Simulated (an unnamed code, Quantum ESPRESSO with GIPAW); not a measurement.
# Solid-state NMR of TeO2 by GIPAW

Wanted: NMR shieldings and quadrupolar couplings for each site of TeO2.

Calculated with Quantum ESPRESSO with GIPAW 8.0dev (patched build); DFT, PBEsol, plane-wave PAW (pslibrary 1.0.0 recipes), scalar-relativistic, GIPAW; a patched development version of the program.

### 1. The structure

It takes space group P4_12_12 (No. 92, tetragonal). Conventional cell: a = 4.796 Å, b = 4.796 Å, c = 7.626 Å, α = 90.00°, β = 90.00°, γ = 90.00°. Te has 4 O at 1.93 to 2.13 Å nearest. Nearest to O lie 2 Te at 1.93 to 2.13 Å. Farther neighbours and most contacts between anions are not listed.

The cell is an entry of the Crystallography Open Database; it need not be the form that is stable at ambient conditions.

This structure had its atoms relaxed beforehand (DFT, PBEsol, plane-wave PAW (pslibrary 1.0.0 recipes), Quantum ESPRESSO with GIPAW), starting from the database entry, since shieldings follow bond lengths closely.

### 2. Ground state

The shielding is a linear response of the occupied states, which this run provides. It is converged far beyond what an energy needs, since the response uses the wavefunctions themselves. No empty states are asked for: the response is solved without them. The mesh has a spacing of 0.22 Å⁻¹ at most. The PAW files were made with ld1.x from the pslibrary 1.0.0 recipes, with GIPAW reconstruction switched on.

scf.in reads:

```
&control
  calculation = 'scf'
  prefix = 'x'
  outdir = './tmp/'
  pseudo_dir = './'
/
&system
  ibrav = 0
  nat = 12
  ntyp = 2
  ecutwfc = 55
  ecutrho = 330
  nbnd = 36
/
&electrons
  conv_thr = 1.0d-10
  mixing_beta = 0.7
  electron_maxstep = 100
/
ATOMIC_SPECIES
  Te 127.600 Te.pbesol-n-kjpaw_psl.1.0.0-gipaw.UPF
  O 15.999 O.pbesol-n-kjpaw_psl.1.0.0-gipaw.UPF
CELL_PARAMETERS angstrom
  4.79600000 0.00000000 0.00000000
  0.00000000 4.79600000 0.00000000
  0.00000000 0.00000000 7.62600000
ATOMIC_POSITIONS crystal
  Te 0.51886270 0.48113730 0.75000000
  Te 0.98113730 0.98113730 0.50000000
  Te 0.48113730 0.51886270 0.25000000
  Te 0.01886270 0.01886270 0.00000000
  O 0.25242043 0.13730716 0.80738733
  O 0.36269284 0.75242043 0.05738733
  O 0.74757957 0.86269284 0.30738733
  O 0.63730716 0.24757957 0.55738733
  O 0.75242043 0.36269284 0.94261267
  O 0.86269284 0.74757957 0.69261267
  O 0.24757957 0.63730716 0.44261267
  O 0.13730716 0.25242043 0.19261267
K_POINTS automatic
  6 6 4 1 1 1
```

Run with:

```console
mpirun -np 4 pw.x -nk 4 -in scf.in > scf.out
```

The program printed:

```text
[...]
as large as its charge; the limit is 4.5
     Functions over the limit replaced by smooth ones with the moment of the charge, as mend_augmentation asks: 2
     This moves results (see INPUT_PW). Waves and levels in the save fit builds from 8.0dev_s219 on
     using ibrav=0 with symmetry is DISCOURAGED, use correct ibrav instead

     bravais-lattice index     =            0
     lattice parameter (alat)  =       9.0631  a.u.
     unit-cell volume          =    1183.7275 (a.u.)^3
     number of atoms/cell      =           12
     number of atomic types    =            2
     number of electrons       =        72.00
     number of Kohn-Sham states=           36
     kinetic-energy cutoff     =      55.0000  Ry
     charge density cutoff     =     330.0000  Ry
     scf convergence threshold =      1.0E-10
     mixing beta               =       0.7000
     number of iterations used =            8  plain     mixing
     Exchange-correlation= SLA-PW-PSX-PSC
                           (   1   4  10   8   0   0   0)
[...]
Te                6.00   127.60000     Te( 1.00)
     O                 6.00    15.99900     O ( 1.00)

      8 Sym. Ops. (no inversion) found ( 6 have fractional translation)
[...]
number of k points=    12
[...]
Dense  grid:   119859 G-vectors     FFT dimensions: (  54,  54,  96)

     Smooth grid:    65301 G-vectors     FFT dimensions: (  48,  48,  72)

     Initial potential from superposition of free atoms

     starting charge      71.9992, renormalised to      72.0000
     Starting wfcs are   48 randomized atomic wfcs

     Self-consistent Calculation

     iteration #  1     ecut=    55.00 Ry     beta= 0.70
     Davidson diagonalization with overlap
     ethr =  1.00E-02,  avg # of iterations =  2.0

     total energy              =   -1753.12679448 Ry
     estimated scf accuracy    <       4.57575723 Ry

     iteration #  2     ecut=    55.00 Ry     beta= 0.70
     Davidson diagonalization with overlap
     ethr =  6.36E-03,  avg # of iterations =  6.7

     total energy              =   -1755.68823429 Ry
     estimated scf accuracy    <       2.25264924 Ry

     iteration #  3     ecut=    55.00 Ry     beta= 0.70
     Davidson diagonalization with overlap
     ethr =  3.13E-03,  avg # of iterations =  2.0

     total energy              =   -1755.61989306 Ry
     estimated scf accuracy    <       0.61301835 Ry

[...]
c_bands:  2 eigenvalues not converged
     c_bands: 5 eigenvalues not converged on the other pools
[...]
total energy              =   -1756.11007525 Ry
[...]
iteration # 45     ecut=    55.00 Ry     beta= 0.70
     Davidson diagonalization with overlap
     ethr =  3.14E-13,  avg # of iterations =  2.0

     total energy              =   -1756.11007525 Ry
     estimated scf accuracy    <          3.4E-10 Ry

     iteration # 46     ecut=    55.00 Ry     beta= 0.70
     Davidson diagonalization with overlap
     ethr =  3.14E-13,  avg # of iterations =  5.3

     End of self-consistent calculation
     [one-electron energies left out]

!    total energy              =   -1756.11007525 Ry
     total all-electron energy =    -55533.627531 Ry
     estimated scf accuracy    <          4.0E-12 Ry

     The total energy is the sum of the following terms:
     one-electron contribution =     -82.59848810 Ry
     hartree contribution      =      89.35619971 Ry
     xc contribution           =    -124.85078393 Ry
     ewald contribution        =    -248.64550430 Ry
     one-center paw contrib.   =   -1389.37149863 Ry

     convergence has been achieved in  46 iterations
[...]
JOB DONE.
```

Run time: 4.3 min. Hardware: 4 MPI ranks of Arm Neoverse V1, shared host; peak memory 0.98 GiB.

It converged in 46 cycles to an estimated accuracy of 4e-12 Ry, on 12 irreducible k-points.

### 3. GIPAW: job nmr

The job finds the current that a weak uniform field induces (applied as a long wave, q_gipaw) and the field that this current makes at each nucleus. On atoms with p or d valence electrons much of the paramagnetic part arises close to the nucleus, where the PAW partial waves rebuild the true states. pawproj makes the reconstruction use the PAW data sets' own projectors.

nmr.in reads:

```
&inputgipaw
  job = 'nmr'
  prefix = 'x'
  tmp_dir = './tmp/'
  restart_mode = 'from_scratch'
  verbosity = 'low'
  q_gipaw = 0.01
  spline_ps = .true.
  conv_threshold = 1.0d-11
  use_nmr_macroscopic_shape = .false.
  pawproj(1) = .true.
  pawproj(2) = .true.
/
```

Run with:

```console
mpirun -np 4 gipaw.x -in nmr.in > nmr.out
```

The program printed:

```text
[banner, memory and clock lines left out]
[a note of our patched build left out]

     Parallelizing q-star over 1 images

     IMPORTANT: XC functional enforced from input :
     Exchange-correlation= PBESOL
                           (   1   4  10   8   0   0   0)
     Any further DFT definition will be discarded
     Please, verify this is what you really want

     In Te.pbesol-n-kjpaw_psl.1.0.0-gipaw.UPF the largest augmentation function (projectors 2 and 3, L = 1) is 8.4 times
     as large as its charge; the limit is 4.5
     Functions over the limit replaced by smooth ones with the moment of the charge, as in the saved run: 2

[...]
alpha_pv=     39.1824 eV

     spline_ps is .false., expect some extrapolation errors

     q-space interpolation up to    66.00 Rydberg

     GIPAW job: nmr
     NMR macroscopic correction: no
[...]
Computing the magnetic susceptibility     isolve=0    ethr=  0.1000E-10
     Starting from scratch
     k-point #    1 of    12      pool #  1    cpu time:       1.5
[...]
End of magnetic susceptibility calculation

     f-sum rule (1st term):
           -71.1266          0.0000          0.0000
             0.0000        -71.1266          0.0000
             0.0000          0.0000        -71.2035

     f-sum rule (2nd term):
            -1.9198          0.0000          0.0000
             0.0000         -1.9198          0.0000
             0.0000          0.0000         -1.8431

     f-sum rule (should be   -73.0427):
           -73.0464          0.0000          0.0000
             0.0000        -73.0464          0.0000
             0.0000          0.0000        -73.0466

[... susceptibilities left out ...]
     Contributions to the NMR chemical shifts: -------------------------------

     Macroscopic shape contribution in ppm:                    0.00
             0.0000          0.0000          0.0000
             0.0000          0.0000          0.0000
             0.0000          0.0000          0.0000

     Core contribution in ppm:

     Atom  1  Te  pos: (  0.518863  0.481137  1.192556)  core sigma:        5552.72
     Atom  2  Te  pos: (  0.981137  0.981137  0.795038)  core sigma:        5552.72
     Atom  3  Te  pos: (  0.481137  0.518863  0.397519)  core sigma:        5552.72
     Atom  4  Te  pos: (  0.018863  0.018863  0.000000)  core sigma:        5552.72
     Atom  5  O   pos: (  0.252420  0.137307  1.283806)  core sigma:         270.50
     Atom  6  O   pos: (  0.362693  0.752420  0.091250)  core sigma:         270.50
     Atom  7  O   pos: (  0.747580  0.862693  0.488769)  core sigma:         270.50
     Atom  8  O   pos: (  0.637307  0.247580  0.886288)  core sigma:         270.50
     Atom  9  O   pos: (  0.752420  0.362693  1.498825)  core sigma:         270.50
     Atom 10  O   pos: (  0.862693  0.747580  1.101306)  core sigma:         270.50
     Atom 11  O   pos: (  0.247580  0.637307  0.703787)  core sigma:         270.50
     Atom 12  O   pos: (  0.137307  0.252420  0.306269)  core sigma:         270.50

     Bare contribution in ppm:

     Atom  1  Te  pos: (  0.518863  0.481137  1.192556)  bare sigma:         -11.19
[...]
Atom  2  Te  pos: (  0.981137  0.981137  0.795038)  bare sigma:         -11.19
[...]
Atom  3  Te  pos: (  0.481137  0.518863  0.397519)  bare sigma:         -11.19
[...]
Atom  4  Te  pos: (  0.018863  0.018863  0.000000)  bare sigma:         -11.19
[...]
Atom  5  O   pos: (  0.252420  0.137307  1.283806)  bare sigma:           0.02
[...]
Atom  6  O   pos: (  0.362693  0.752420  0.091250)  bare sigma:           0.02
[...]
Atom  7  O   pos: (  0.747580  0.862693  0.488769)  bare sigma:           0.02
[...]
Atom  8  O   pos: (  0.637307  0.247580  0.886288)  bare sigma:           0.02
[...]
Atom  9  O   pos: (  0.752420  0.362693  1.498825)  bare sigma:           0.02
[...]
Atom 10  O   pos: (  0.862693  0.747580  1.101306)  bare sigma:           0.02
[...]
Atom 11  O   pos: (  0.247580  0.637307  0.703787)  bare sigma:           0.02
[...]
Atom 12  O   pos: (  0.137307  0.252420  0.306269)  bare sigma:           0.02
[...]
Diamagnetic contribution in ppm:

     Atom  1  Te  pos: (  0.518863  0.481137  1.192556)  dia sigma:         -10.66
[...]
Atom  2  Te  pos: (  0.981137  0.981137  0.795038)  dia sigma:         -10.66
[...]
Atom  3  Te  pos: (  0.481137  0.518863  0.397519)  dia sigma:         -10.66
[...]
Atom  4  Te  pos: (  0.018863  0.018863  0.000000)  dia sigma:         -10.66
[...]
Atom  5  O   pos: (  0.252420  0.137307  1.283806)  dia sigma:          16.99
[...]
Atom  6  O   pos: (  0.362693  0.752420  0.091250)  dia sigma:          16.99
[...]
Atom  7  O   pos: (  0.747580  0.862693  0.488769)  dia sigma:          16.99
[...]
Atom  8  O   pos: (  0.637307  0.247580  0.886288)  dia sigma:          16.99
[...]
Atom  9  O   pos: (  0.752420  0.362693  1.498825)  dia sigma:          16.99
[...]
Atom 10  O   pos: (  0.862693  0.747580  1.101306)  dia sigma:          16.99
[...]
Atom 11  O   pos: (  0.247580  0.637307  0.703787)  dia sigma:          16.99
[...]
Atom 12  O   pos: (  0.137307  0.252420  0.306269)  dia sigma:          16.99
[...]
Paramagnetic contribution in ppm:

     Atom  1  Te  pos: (  0.518863  0.481137  1.192556)  para sigma:       -4585.48
[...]
Atom  2  Te  pos: (  0.981137  0.981137  0.795038)  para sigma:       -4585.48
[...]
Atom  3  Te  pos: (  0.481137  0.518863  0.397519)  para sigma:       -4585.48
[...]
Atom  4  Te  pos: (  0.018863  0.018863  0.000000)  para sigma:       -4585.48
[...]
Atom  5  O   pos: (  0.252420  0.137307  1.283806)  para sigma:         -49.18
[...]
Atom  6  O   pos: (  0.362693  0.752420  0.091250)  para sigma:         -49.18
[...]
Atom  7  O   pos: (  0.747580  0.862693  0.488769)  para sigma:         -49.18
[...]
Atom  8  O   pos: (  0.637307  0.247580  0.886288)  para sigma:         -49.18
[...]
Atom  9  O   pos: (  0.752420  0.362693  1.498825)  para sigma:         -49.18
[...]
Atom 10  O   pos: (  0.862693  0.747580  1.101306)  para sigma:         -49.18
[...]
Atom 11  O   pos: (  0.247580  0.637307  0.703787)  para sigma:         -49.18
[...]
Atom 12  O   pos: (  0.137307  0.252420  0.306269)  para sigma:         -49.18
[...]
Paramagnetic US occ-occ contribution in ppm:

     Atom  1  Te  pos: (  0.518863  0.481137  1.192556)  para_oo sigma:         -11.05
[...]
Atom  2  Te  pos: (  0.981137  0.981137  0.795038)  para_oo sigma:         -11.05
[...]
Atom  3  Te  pos: (  0.481137  0.518863  0.397519)  para_oo sigma:         -11.05
[...]
Atom  4  Te  pos: (  0.018863  0.018863  0.000000)  para_oo sigma:         -11.05
[...]
Atom  5  O   pos: (  0.252420  0.137307  1.283806)  para_oo sigma:          -3.63
[...]
Atom  6  O   pos: (  0.362693  0.752420  0.091250)  para_oo sigma:          -3.63
[...]
Atom  7  O   pos: (  0.747580  0.862693  0.488769)  para_oo sigma:          -3.63
[...]
Atom  8  O   pos: (  0.637307  0.247580  0.886288)  para_oo sigma:          -3.63
[...]
Atom  9  O   pos: (  0.752420  0.362693  1.498825)  para_oo sigma:          -3.63
[...]
Atom 10  O   pos: (  0.862693  0.747580  1.101306)  para_oo sigma:          -3.63
[...]
Atom 11  O   pos: (  0.247580  0.637307  0.703787)  para_oo sigma:          -3.63
[...]
Atom 12  O   pos: (  0.137307  0.252420  0.306269)  para_oo sigma:          -3.63
[...]
Paramagnetic US L_R Q_R contribution in ppm:

     Atom  1  Te  pos: (  0.518863  0.481137  1.192556)  para_lq sigma:         509.41
[...]
Atom  2  Te  pos: (  0.981137  0.981137  0.795038)  para_lq sigma:         509.41
[...]
Atom  3  Te  pos: (  0.481137  0.518863  0.397519)  para_lq sigma:         509.41
[...]
Atom  4  Te  pos: (  0.018863  0.018863  0.000000)  para_lq sigma:         509.41
[...]
Atom  5  O   pos: (  0.252420  0.137307  1.283806)  para_lq sigma:        -222.11
[...]
Atom  6  O   pos: (  0.362693  0.752420  0.091250)  para_lq sigma:        -222.11
[...]
Atom  7  O   pos: (  0.747580  0.862693  0.488769)  para_lq sigma:        -222.11
[...]
Atom  8  O   pos: (  0.637307  0.247580  0.886288)  para_lq sigma:        -222.11
[...]
Atom  9  O   pos: (  0.752420  0.362693  1.498825)  para_lq sigma:        -222.11
[...]
Atom 10  O   pos: (  0.862693  0.747580  1.101306)  para_lq sigma:        -222.11
[...]
Atom 11  O   pos: (  0.247580  0.637307  0.703787)  para_lq sigma:        -222.11
[...]
Atom 12  O   pos: (  0.137307  0.252420  0.306269)  para_lq sigma:        -222.11
[...]
Total NMR chemical shifts in ppm: ---------------------------------------
     (adopting the Simpson convention for anisotropy and asymmetry)-----------

     Atom  1  Te  pos: (  0.518863  0.481137  1.192556)  Total sigma:        1443.75
          1475.4459       -370.8373        141.6675
          -370.8373       1475.4459        141.6675
           107.7855        107.7855       1380.3480

     Te      1    anisotropy:   -637.72    eta:    0.8936
[...]
Atom  2  Te  pos: (  0.981137  0.981137  0.795038)  Total sigma:        1443.75
[... its tensor is left out ...]
     Atom  3  Te  pos: (  0.481137  0.518863  0.397519)  Total sigma:        1443.75
[... its tensor is left out ...]
     Atom  4  Te  pos: (  0.018863  0.018863  0.000000)  Total sigma:        1443.75
[... its tensor is left out ...]
     Atom  5  O   pos: (  0.252420  0.137307  1.283806)  Total sigma:          12.58
            23.1923         -2.8552        -15.3733
             3.4849         26.0791        -23.4593
           -20.0892        -35.5787        -11.5233

     O       5    anisotropy:    -67.01    eta:    0.5048
[...]
Atom  6  O   pos: (  0.362693  0.752420  0.091250)  Total sigma:          12.58
[... its tensor is left out ...]
     Atom  7  O   pos: (  0.747580  0.862693  0.488769)  Total sigma:          12.58
[... its tensor is left out ...]
     Atom  8  O   pos: (  0.637307  0.247580  0.886288)  Total sigma:          12.58
[... its tensor is left out ...]
     Atom  9  O   pos: (  0.752420  0.362693  1.498825)  Total sigma:          12.58
[... its tensor is left out ...]
     Atom 10  O   pos: (  0.862693  0.747580  1.101306)  Total sigma:          12.58
[... its tensor is left out ...]
     Atom 11  O   pos: (  0.247580  0.637307  0.703787)  Total sigma:          12.58
[... its tensor is left out ...]
     Atom 12  O   pos: (  0.137307  0.252420  0.306269)  Total sigma:          12.58
[... its tensor is left out ...]
```

Elapsed: 18 min, on 4 MPI ranks; peak memory 0.56 GiB.

The f-sum rule is met to 0.0039 of 73.0 (0.005 %). Converged shieldings require that this miss be small, but a small miss does not prove them. This build smooths some augmentation functions of the files as it reads them, which, it says, moves results; by how much was not measured here.

From the symmetric part of each tensor, with principal values σ11 ≤ σ22 ≤ σ33: σ_iso is their mean, the span is σ33 − σ11 and the skew 3(σ_iso − σ22)/span. (gipaw.x prints an anisotropy in another convention.)

```tsv
site	atom no.	atoms in cell	σ_iso (ppm)	span (ppm)	skew
Te	1	4	1444	828	-0.08
O	5	8	12.6	78.3	-0.42
```

The macroscopic shape term is switched off. For a spherical sample the valence susceptibility of this run would add about 6 ppm to every site, a rough estimate, since the susceptibility converges slowly and lacks part of the PAW terms. Differences within the crystal don't depend on it, but shieldings of different compounds can't be compared to better than a few ppm without it.

In this run the largest span among the lighter atoms is that of O (site symmetry 1), with principal values -32.1, 23.6 and 46.2 ppm.

(Continued in part 2 of 2.)

[Banner, clock, file and message-heading lines were taken out of the pw.x and gipaw.x logs.]

[Logs are printed without paths, hosts, clocks, repeated set-up lines and the standing remarks that a program may print on its own settings, such as how far it seeks lower states.]

[Hosts, paths, dates, database ids (printed as entryN), source tags and the programs' standing remarks are cut or masked in the printed files.]

[Where no reference line passes its bar on scatter, no shift is given, so a measured shift of this compound may stand uncompared.]
